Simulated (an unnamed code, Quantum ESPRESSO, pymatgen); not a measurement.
## Which functional reproduces the cell of TiO2 (Anatase)?

A determination of TiO2 (Anatase) (doi:10.1524/zkri.1972.136.3-4.273, 1972; from the Crystallography Open Database) has the symmetry I4_1/amd by its coordinates and, in the standard setting, a = 3.7842 Å, c = 9.5146 Å, at 298.15 K. Of 3 other database entries left by a screen for date, conditions and known doubts (one for each paper, copies merged, outliers from papers on other subjects dropped), 3 agree within 0.3 % on the edges; their volumes differ by 0.0 to +0.1 %. The database also has entries of this formula in P4_2/mnm, Pbca and Pbcn, which weren't examined. The runs start from another database entry of the same phase, one of these (a = 3.7850 Å, c = 9.5196 Å). The calculations give a static lattice, without the thermal and zero-point expansion that the measured cell holds, so a cell somewhat smaller than measured can be the better one. How near does each level of theory come, and at what cost?

Method: plane-wave DFT, scalar-relativistic, without spin-orbit coupling; levels PBE, LDA, PBEsol, r2SCAN, PBE-D4 and r2SCAN+rVV10, program as each step says, in the unnamed code.

## 1. Starting point

The structure is tetragonal, space group I4_1/amd (No. 141). The conventional cell has a = 3.785 Å, b = 3.785 Å, c = 9.520 Å, α = 90.00°, β = 90.00°, γ = 90.00°. Nearest to Ti lie 6 O at 1.93 to 2.00 Å. Nearest to O lie 3 Ti at 1.93 to 2.00 Å. Farther neighbours and most contacts between anions are not listed.

## 2. PBE, the base run

The work starts with PBE at the base settings of this series. The cutoff is 420 eV.

File input.yaml:

```yaml
crystal:
  lattice:
    - [-1.8925, 1.8925, 4.7598]
    - [1.8925, -1.8925, 4.7598]
    - [1.8925, 1.8925, -4.7598]
  atoms:
    - { symbol: Ti, position: [0.0, 0.0, 0.0] }
    - { symbol: Ti, position: [0.75, 0.25, 0.5] }
    - { symbol: O, position: [0.21017, 0.21017, 0.0] }
    - { symbol: O, position: [0.96017, 0.46017, 0.5] }
    - { symbol: O, position: [0.53983, 0.03983, 0.5] }
    - { symbol: O, position: [0.78983, 0.78983, 0.0] }
kpoints:
  mp_grid: { grid: [10, 10, 10] }
scf:
  occupations: { method: fermi_dirac, width: 0.05 }
hamiltonian:
  xc: pbe
  pseudopotentials: { kind: paw, paw: { folder: soft_1 } }
relax:
  f_tol: 0.01
  max_steps: 60
  cell: { stress_tol: 0.02 }
output:
  forces: true
  stress: true
  write_density: true
  write_potential: true
  elf: true
  volumetric_format: npy
```

Command:

```sh
> dft run input.yaml --threads 4 --pin off --max-ram 10240MiB --backend cpu --events-out ev --progress --plain --runs-dir out
```

Numbers of over 12 decimals in the logs are rounded to 6 here.

The program printed:

```text
Engine: dft, aarch64-unknown-linux-gnu
Pseudopotentials: kind: paw
Pseudopotential: Ti, paw, valence charge 12, recommended cutoff 420 eV (normal), soft_1/Ti.paw
Pseudopotential: O, paw, valence charge 6, recommended cutoff 420 eV (normal), soft_1/O.paw
Functional definition: PBE
  parameter kappa = 0.804
  parameter beta = 0.066725
  exchange = pbe_x(kappa = kappa, mu = beta*pi^2/3)
  correlation = pbe_c(beta = beta)
Crystal: 6 atoms, lattice volume = 68.190 Å³
Basis set: ecut = 420 eV, 1323 PW (Γ), exchange–correlation on 80×80×80 points (8 copies of the dense FFT grid, shifted against one another)
Bands: 30, of which v1, the nominal top of the filled ones, is band 24 counted from 1 (23 counted from 0)
Symmetry: 16 space group operations
Space group: I41/amd (ITA 141), of the structure as read, at distance tolerance 4.1e-5 Å
k-points: 102 of 1000
Non-local potential: Ti, projectors of the file, l = 0: 3, l = 1: 2, l = 2: 3, l = 3: 1
Non-local potential: O, projectors of the file, l = 0: 2, l = 1: 2, l = 2: 1
PAW form: soft (Blöchl's): semilocal exchange-correlation on the pseudo side does not see the compensation charge
PAW one-centre angular grid: Ti, 590 points (default); XC on 64 Gauss nodes
PAW one-centre angular grid: O, 110 points (default); XC on 64 Gauss nodes
Initial density: superposition of atomic densities (chi_scale 0.1, normalization cell, long waves kept (reshape's long-wave potential 0.00 eV rms))
Initial wavefunctions: pseudopotential atomic-orbital guess
Functional: x = pbe(κ = 0.804, μ = 0.219515), c = pbe(β = 0.066725)
SCF iter   1: F=—  HF=-7277.886948 eV  |F-HF|=—  |Δ(HF+E_count)|=         —  Δρ=6.22e-2  dr2=2.82e0  ethr=3.10e-3  ⟨swp⟩=4.9  Hψ=10684  notcnv=0
preconditioner: auto → none  [insulator: Δε(μ)=2.274 eV  Ē_g=9.794 eV  σ=0.050 eV  W_gap=1.00  n_scr=14 (ndim 8)  ℏωp=25.4 eV  f_vac=0.000  D(μ)=0.00/eV (n_scr^D=0)  ε∞_Penn≈7.7]
SCF iter   2: F=—  HF=-7277.403374 eV  |F-HF|=—  |Δ(HF+E_count)|=   4.84e-1  Δρ=2.55e-2  dr2=2.32e-1  ethr=3.10e-3  ⟨swp⟩=2.0  Hψ=5875  notcnv=0  defer=162
SCF iter   3: F=—  HF=-7277.470089 eV  |F-HF|=—  |Δ(HF+E_count)|=   6.67e-2  Δρ=8.18e-3  dr2=3.41e-2  ethr=4.84e-4  ⟨swp⟩=2.5  Hψ=4196  notcnv=0  defer=162
SCF iter   4: F=—  HF=-7277.483526 eV  |F-HF|=—  |Δ(HF+E_count)|=   1.34e-2  Δρ=8.14e-4  dr2=2.21e-4  ethr=7.11e-5  ⟨swp⟩=2.0  Hψ=4740  notcnv=0  defer=162
SCF iter   5: F=—  HF=-7277.483647 eV  |F-HF|=—  |Δ(HF+E_count)|=   1.21e-4  Δρ=1.48e-4  dr2=7.19e-6  ethr=4.61e-7  ⟨swp⟩=2.0  Hψ=5334  notcnv=0  defer=162
SCF iter   6: F=—  HF=-7277.483643 eV  |F-HF|=—  |Δ(HF+E_count)|=   4.31e-6  Δρ=2.42e-5  dr2=2.23e-7  ethr=1.50e-8  ⟨swp⟩=2.3  Hψ=4855  notcnv=0  defer=162
SCF iter   7: F=-7277.483643 eV  HF=-7277.483643 eV  |F-HF|=3.74e-9  |Δ(HF+E_count)|=   1.81e-7  Δρ=3.26e-6  dr2=3.61e-9  ethr=2.08e-10  ⟨swp⟩=8.0  Hψ=17734  notcnv=0
SCF 1 converged in 7 iterations: F = -7277.483643 eV  dr2 = 3.61e-9
  greatest PAW one-centre occupation: 0.999 electrons in one spin orbital (limit 2), on the Ti atom at site 1 (counted from 0), in its partial waves of l = 0
relax step   1: F+E_penalty+E_count = -7277.48364275 eV  Δ(F+E_penalty+E_count) = +0.000e0 eV  max|allowed force component| = 2.025e-1 eV/Å  Δτ_max = 0.0000 Å  P = +3.938 GPa  Ω = 68.190 Å³  (7 SCF iters, dr2 threshold 1.00e-7 eV, accepted)
[... from here on, the SCF cycles and remarks between the steps are left out ...]
relax step   2: F+E_penalty+E_count = -7277.50618468 eV  Δ(F+E_penalty+E_count) = -2.254e-2 eV  max|allowed force component| = 1.249e-1 eV/Å  Δτ_max = 0.0165 Å  P = +1.112 GPa  Ω = 69.304 Å³  energy of the carried Pulay correction = -2.790e-3 eV  (6 SCF iters, dr2 threshold 6.00e-7 eV, accepted)
relax step   3: F+E_penalty+E_count = -7277.51015403 eV  Δ(F+E_penalty+E_count) = -3.969e-3 eV  max|allowed force component| = 1.964e-3 eV/Å  Δτ_max = 0.0170 Å  P = -0.086 GPa  Ω = 69.951 Å³  energy of the carried Pulay correction = -4.392e-3 eV  (5 SCF iters, dr2 threshold 6.00e-7 eV, accepted)
relax step   4: F+E_penalty+E_count = -7277.51021474 eV  Δ(F+E_penalty+E_count) = -6.071e-5 eV  max|allowed force component| = 1.246e-3 eV/Å  Δτ_max = 0.0005 Å  P = -0.010 GPa  Ω = 69.933 Å³  energy of the carried Pulay correction = -4.347e-3 eV  (5 SCF iters, dr2 threshold 3.27e-8 eV, accepted)
relax step   5: F+E_penalty+E_count = -7277.51021996 eV  Δ(F+E_penalty+E_count) = -5.216e-6 eV  max|allowed force component| = 6.185e-4 eV/Å  Δτ_max = 0.0003 Å  P = +0.003 GPa  Ω = 69.933 Å³  energy of the carried Pulay correction = -4.345e-3 eV  (5 SCF iters, dr2 threshold 2.85e-9 eV, accepted)
relax step   6: F+E_penalty+E_count = -7277.51546803 eV  Δ(F+E_penalty+E_count) = -5.248e-3 eV  max|allowed force component| = 1.590e-3 eV/Å  Δτ_max = 0.0000 Å  P = +0.142 GPa  Ω = 69.933 Å³  stress off target by 2.36e-1 GPa  SCF on the basis re-selected at this cell (its energy is not comparable with the rows above)  (7 SCF iters)
relax step   7: F+E_penalty+E_count = -7277.51535252 eV  Δ(F+E_penalty+E_count) = +1.155e-4 eV  max|allowed force component| = 5.424e-4 eV/Å  Δτ_max = 0.0015 Å  P = +0.006 GPa  Ω = 69.999 Å³  energy of the carried Pulay correction = -1.755e-4 eV  (4 SCF iters, dr2 threshold 1.39e-7 eV, accepted)
relax step   8: F+E_penalty+E_count = -7277.51556426 eV  Δ(F+E_penalty+E_count) = -2.117e-4 eV  max|allowed force component| = 6.131e-4 eV/Å  Δτ_max = 0.0000 Å  P = +0.008 GPa  Ω = 69.999 Å³  stress off target by 2.52e-2 GPa  SCF on the basis re-selected at this cell (its energy is not comparable with the rows above)  (7 SCF iters)
relax step   9: F+E_penalty+E_count = -7277.51555233 eV  Δ(F+E_penalty+E_count) = +1.194e-5 eV  max|allowed force component| = 1.089e-5 eV/Å  Δτ_max = 0.0001 Å  P = -0.000 GPa  Ω = 70.004 Å³  energy of the carried Pulay correction = -1.270e-5 eV  (5 SCF iters, dr2 threshold 1.59e-9 eV, accepted)
relax step  10: F+E_penalty+E_count = -7277.51555910 eV  Δ(F+E_penalty+E_count) = -6.775e-6 eV  max|allowed force component| = 7.082e-6 eV/Å  Δτ_max = 0.0000 Å  P = +0.000 GPa  Ω = 70.004 Å³  stress off target by 1.62e-3 GPa  SCF on the basis re-selected at this cell (its energy is not comparable with the rows above)  (5 SCF iters)
basis re-selected at this cell: Δ(F+E_penalty+E_count) = -6.775e-6 eV, ΔP = +0.000 GPa vs the last step (what re-selecting the basis moved, of the pressure what is left beyond the Pulay correction that the steps carried, after the strain that the cell walked since its last selection, with what the two solves' SCF thresholds leave and, on support functions, any second-order correction that the steps lacked; it is no m [...]
SCF converged after 5 iterations
Free energy (F): -7277.515559 eV
Harris-Foulkes:  -7277.515559 eV  (|F-HF|=9.09e-12)
Internal energy: -7277.515559 eV  (E = F + TS)
E sigma→0 (E₀):  -7277.515559 eV
Fermi energy:    8.017725 eV
--- Per-component energies (eV) ---
  E_band       = -474.693437
  E_kinetic    = 1230.413310
  E_local      = -3725.152203  (includes V_loc(G=0)·N_el)
  E_nonlocal   = 322.668285
  E_hartree    = 1433.788217
  E_xc         = -520.005222
  E_vxc        = -658.008889  (∫ρ·V_xc dr)
  E_paw        = -2729.679667  (= ΣΔE_a)
  E_vpaw       = -512.193368  (= ΣTr[D̂ρ^β])
  E_aug_tail   = 0.002954  (compensation charges beyond the density's cutoff)
  E_ewald      = -3289.551232
  E_smearing   = -0.000000  (= −TS)
  E_closure    = 0.000000  (closes the sum)
  Σ components = -7277.515559   (vs F -7277.515559, Δ=0.00e0)
--- Forces (eV/Å), atoms counted from 1 ---
  atom   1  Ti    -0.00000000    -0.00000000     0.00000000
  atom   2  Ti     0.00000000    -0.00000000     0.00000000
  atom   3  O     -0.00000000     0.00000000    -0.00000708
  atom   4  O      0.00000000     0.00000000    -0.00000708
  atom   5  O      0.00000000     0.00000000     0.00000708
  atom   6  O      0.00000000     0.00000000     0.00000708
  max |Σ_I F_I| component: 4.12e-18 eV/Å
--- Stress (GPa, compression-positive) ---
       -0.000753       0.000000       0.000000
        0.000000      -0.000753       0.000000
       -0.000000      -0.000000       0.001616
  P = ⅓ Tr σ = 0.0000 GPa (0.000 kbar)
--- Band table (eV; the first three rows and the last of 102) ---
  k-point 0: bands = [... 20 lower, 6.1091, 6.1196, 6.4854, 6.4854, 9.0316, 9.6965, 10.8892, 10.8892, ... 2 higher]
  k-point 1: bands = [... 20 lower, 5.9104, 6.0269, 6.1662, 6.6006, 9.4396, 9.7590, 10.4659, 10.6682, ... 2 higher]
  k-point 2: bands = [... 20 lower, 5.3366, 5.7767, 6.3125, 6.7056, 9.7936, 10.0200, 10.1882, 10.4921, ... 2 higher]
  k-point 101: bands = [... 20 lower, 5.6688, 5.6688, 6.8031, 6.8031, 9.3534, 9.3534, 10.6126, 10.6126, ... 2 higher]
--- Relaxed structure (7 steps of the walk, 7 accepted, 3 SCFs on fresh bases) ---
  F+E_penalty+E_count = -7277.51555910 eV   max|allowed force component| = 7.082e-6 eV/Å   (the final SCF, on the basis selected at the relaxed cell)
  cell:  # Å, volume = 70.0035 Å³
    - [-1.899212, 1.899212, 4.851911]
    - [1.899212, -1.899212, 4.851911]
    - [1.899212, 1.899212, -4.851911]
  atoms:
    - { symbol: Ti, position: [0, 0, 0] }
    - { symbol: Ti, position: [0.75, 0.25, 0.5] }
    - { symbol: O, position: [0.206401, 0.206401, 0] }
    - { symbol: O, position: [0.956401, 0.456401, 0.5] }
    - { symbol: O, position: [0.543599, 0.043599, 0.5] }
    - { symbol: O, position: [0.793599, 0.793599, 0] }
```

Elapsed: 36 s, on 4 threads of Arm Neoverse V1, shared host; peak memory 0.52 GiB; 2.3 min of CPU time.

The steps of the relaxation:

```csv
step,energy less that of the first step (eV),largest force component (eV/Å),pressure (GPa),volume (Å³)
1,0.0000,0.2025,3.94,68.19
2,-0.0225,0.1249,1.11,69.30
3,-0.0265,0.0020,-0.09,69.95
4,-0.0266,0.0012,-0.01,69.93
5,-0.0266,0.0006,0.00,69.93
6*,-0.0318,0.0016,0.14,69.93
7,-0.0317,0.0005,0.01,70.00
8*,-0.0319,0.0006,0.01,70.00
9,-0.0319,0.0000,0.00,70.00
10*,-0.0319,0.0000,0.00,70.00
```

Relaxation steps marked * repeat the geometry before them on a plane-wave basis chosen anew for their cell, so energy and pressure can jump there.

Forces are held to the 16 operations that the run works with; a distortion that breaks them can't arise in this run.

| conventional cell, symmetrised | before | after | change |
| --- | --- | --- | --- |
| a (Å) | 3.785 | 3.798 | +0.4 % |
| b (Å) | 3.785 | 3.798 | +0.4 % |
| c (Å) | 9.520 | 9.704 | +1.9 % |
| volume (Å³/atom) | 11.36 | 11.67 | +2.7 % |

The atoms that moved most (Å, as changes of fractional coordinates times the final cell):

| atom | dx | dy | dz | length |
| --- | --- | --- | --- | --- |
| O5 | 0.000 | 0.000 | 0.037 | 0.037 |
| O3 | 0.000 | 0.000 | -0.037 | 0.037 |
| O6 | 0.000 | 0.000 | 0.037 | 0.037 |
| O4 | 0.000 | 0.000 | -0.037 | 0.037 |

Final coordinates:

```cif
data_structure
_symmetry_space_group_name_H-M 'P 1'
_symmetry_Int_Tables_number 1
_cell_length_a 5.5457
_cell_length_b 5.5457
_cell_length_c 5.5457
_cell_angle_alpha 139.946
_cell_angle_beta 139.946
_cell_angle_gamma 57.936
_cell_volume 70.00
loop_
_atom_site_label
_atom_site_type_symbol
_atom_site_fract_x
_atom_site_fract_y
_atom_site_fract_z
_atom_site_occupancy
Ti1 Ti 0.00000 0.00000 0.00000 1
Ti2 Ti 0.75000 0.25000 0.50000 1
O3 O 0.20640 0.20640 0.00000 1
O4 O 0.95640 0.45640 0.50000 1
O5 O 0.54360 0.04360 0.50000 1
O6 O 0.79360 0.79360 0.00000 1
```

Conventional cell: a = 3.7984 Å (+0.38 %), c = 9.7038 Å (+1.99 %); volume 11.667 Å³ an atom.

PBE: volume error +2.8 %.

Valence density in the ac plane of the conventional cell at fractional y = 0.000, with atoms of Ti and O within 0.2 Å of it. It is the smooth field of the valence electrons, not physical close to the nuclei.

Ten even steps from '_' (0 e/Å³) to '@' (11 e/Å³), each cell a mean:
```
%%++::__..::++**==..__..--**
::..______::==++--..______..
____________......__________
::..____________________..::
**==..____..--==::..____::++
++--..__..==%%@@##--____::==
..______..--##%%++::______..
____________..::..__________
____________________________
__________..::::..__________
__________::++**==..________
__________..==++--..________
______________..____________
____________________________
____________________________
____________________________
____________________________
::..____________________..::
**==..__________________::++
++--..__________________::==
....______________________..
____________________________
==::..__________________..--
@@##--____....::..____..==%%
```
Columns run along a (3.8 Å), rows up along c (9.7 Å), edges of the conventional cell, whose origin can differ from the input's. Atoms in or near the plane, at fractional coordinates: Ti at (0.00, 0.00), Ti at (0.50, 0.75), O at (0.00, 0.21), O at (0.50, 0.96), O at (0.50, 0.54), O at (0.00, 0.79).

ELF in the ac plane of the conventional cell at fractional y = 0.000, with atoms of Ti and O within 0.2 Å of it. It is the smooth field of the valence electrons, not physical close to the nuclei.

Ten even steps from '0' (0.01) to '9' (0.80), each cell a mean:
```
88627975894378
65227987895135
54214688752235
99731244311589
58952578732797
79944887873698
99624898872389
54201466530135
10013455542100
00158999997300
00279975898510
00169987998400
00036899985100
00002455531000
00000000000000
22100000000012
77520000001467
99962000014899
58984100026997
79984100026998
88752000013688
43210122100134
87412578741268
79824999982588
```
Columns run along a (3.8 Å), rows up along c (9.7 Å), edges of the conventional cell, whose origin can differ from the input's. Atoms in or near the plane, at fractional coordinates: Ti at (0.00, 0.00), Ti at (0.50, 0.75), O at (0.00, 0.21), O at (0.50, 0.96), O at (0.50, 0.54), O at (0.00, 0.79).

## 3. LDA

The local density approximation comes next; it usually gives cells that are too small.

input.yaml, as its differences from that of step 2:

```diff
@@ -17,4 +17,4 @@
 hamiltonian:
-  xc: pbe
-  pseudopotentials: { kind: paw, paw: { folder: soft_1 } }
+  xc: lda
+  pseudopotentials: { kind: paw, paw: { folder: soft_1 }, xc_functional: pbe }
 relax:
@@ -26,5 +26 @@
   stress: true
-  write_density: true
-  write_potential: true
-  elf: true
-  volumetric_format: npy
```

The program printed:

```text
[...]
cell:  # Å, volume = 66.1471 Å³
    - [-1.869929, 1.869929, 4.729336]
    - [1.869929, -1.869929, 4.729336]
    - [1.869929, 1.869929, -4.729336]
  atoms:
    - { symbol: Ti, position: [0, 0, 0] }
    - { symbol: Ti, position: [0.750000, 0.250000, 0.500000] }
    - { symbol: O, position: [0.207940, 0.207940, 0] }
    - { symbol: O, position: [0.957940, 0.457940, 0.500000] }
    - { symbol: O, position: [0.542060, 0.042060, 0.500000] }
    - { symbol: O, position: [0.792060, 0.792060, 0] }
[key lines of the parts left out:]
SCF converged after 7 iterations
Free energy (F): -7130.487333 eV
Fermi energy:    8.372762 eV
P = ⅓ Tr σ = -0.0071 GPa (-0.071 kbar)
```

Run time: 24 s. Hardware: 4 threads; peak memory 0.47 GiB.

The PAW files were generated with PBE; the program regenerates their frozen core and local potential for this functional.

Conventional cell: a = 3.7399 Å (-1.17 %), c = 9.4587 Å (-0.59 %); volume 11.025 Å³ an atom.

LDA: volume error -2.9 %, against +2.8 % for PBE; the edges move by 2.53 % at most.

## 4. PBEsol

PBEsol was built with lattice constants of solids in mind.

input.yaml, as its differences from that of step 3:

```diff
@@ -17,3 +17,3 @@
 hamiltonian:
-  xc: lda
+  xc: pbesol
   pseudopotentials: { kind: paw, paw: { folder: soft_1 }, xc_functional: pbe }
```

The program printed:

```text
[...]
Crystal: 6 atoms, lattice volume = 68.190 Å³
Basis set: ecut = 420 eV, 1323 PW (Γ), FFT grids on a1+a3, a2+a3, a3, exchange–correlation on 54×54×80 points (8 copies of the dense FFT grid, shifted against one another)
Bands: 30, of which v1, the nominal top of the filled ones, is band 24 counted from 1 (23 counted from 0)
Symmetry: 16 space group operations
[...]
cell:  # Å, volume = 67.8961 Å³
    - [-1.884869, 1.884869, 4.777739]
    - [1.884869, -1.884869, 4.777739]
    - [1.884869, 1.884869, -4.777739]
  atoms:
    - { symbol: Ti, position: [0, 0, 0] }
    - { symbol: Ti, position: [0.75, 0.25, 0.5] }
    - { symbol: O, position: [0.207470, 0.207470, 0] }
    - { symbol: O, position: [0.957470, 0.457470, 0.5] }
    - { symbol: O, position: [0.542530, 0.042530, 0.5] }
    - { symbol: O, position: [0.792530, 0.792530, 0] }
[key lines of the parts left out:]
SCF converged after 6 iterations
Free energy (F): -7199.752644 eV
Fermi energy:    8.290072 eV
P = ⅓ Tr σ = 0.0009 GPa (0.009 kbar)
```

It took 22 s on 4 threads; peak memory 0.48 GiB; 81 s of CPU time.

Conventional cell: a = 3.7697 Å (-0.38 %), c = 9.5555 Å (+0.43 %); volume 11.316 Å³ an atom.

PBEsol: volume error -0.3 %, against +2.8 % for PBE; the edges move by 1.53 % at most.

## 5. PBE, fixed cell

Holding the starting cell shows how hard the functional pushes on it, and relaxing the atoms shows whether the given positions are at rest.

input.yaml, as its differences from that of step 4:

```diff
@@ -17,4 +17,4 @@
 hamiltonian:
-  xc: pbesol
-  pseudopotentials: { kind: paw, paw: { folder: soft_1 }, xc_functional: pbe }
+  xc: pbe
+  pseudopotentials: { kind: paw, paw: { folder: soft_1 } }
 relax:
@@ -22,3 +22,2 @@
   max_steps: 60
-  cell: { stress_tol: 0.02 }
 output:
```

The program printed:

```text
[...]
--- Relaxed structure (4 steps of the walk, 4 accepted, 0 SCFs on fresh bases) ---
  F+E_penalty+E_count = -7277.48931228 eV   max|allowed force component| = 1.973e-3 eV/Å
  atoms:
    - { symbol: Ti, position: [0, 0, 0] }
    - { symbol: Ti, position: [0.75, 0.250000, 0.500000] }
    - { symbol: O, position: [0.208703, 0.208703, 0] }
    - { symbol: O, position: [0.958703, 0.458703, 0.5] }
    - { symbol: O, position: [0.541297, 0.041297, 0.500000] }
    - { symbol: O, position: [0.791297, 0.791297, 0] }
[key lines of the parts left out:]
SCF converged after 3 iterations
Free energy (F): -7277.489312 eV
Fermi energy:    8.367626 eV
P = ⅓ Tr σ = 4.6477 GPa (46.477 kbar)
```

The job ended after 7.5 s (4 threads; peak memory 0.47 GiB; 29 s of CPU time).

Fixed cell: the pressure is +4.6 GPa, so this level wants a larger cell; atoms move by 0.014 Å at most.

(Part 1 of 2 ends here.)

[Logs are printed without paths, hosts, clocks, repeated set-up lines and the standing remarks that a program may print on its own settings, such as how far it seeks lower states.]

[Hosts, paths, dates, database ids (printed as entryN), source tags and the programs' standing remarks are cut or masked in the printed files.]

[Quantum ESPRESSO's closing line is left out.]

[This study's Quantum ESPRESSO runs used version 7.5.]
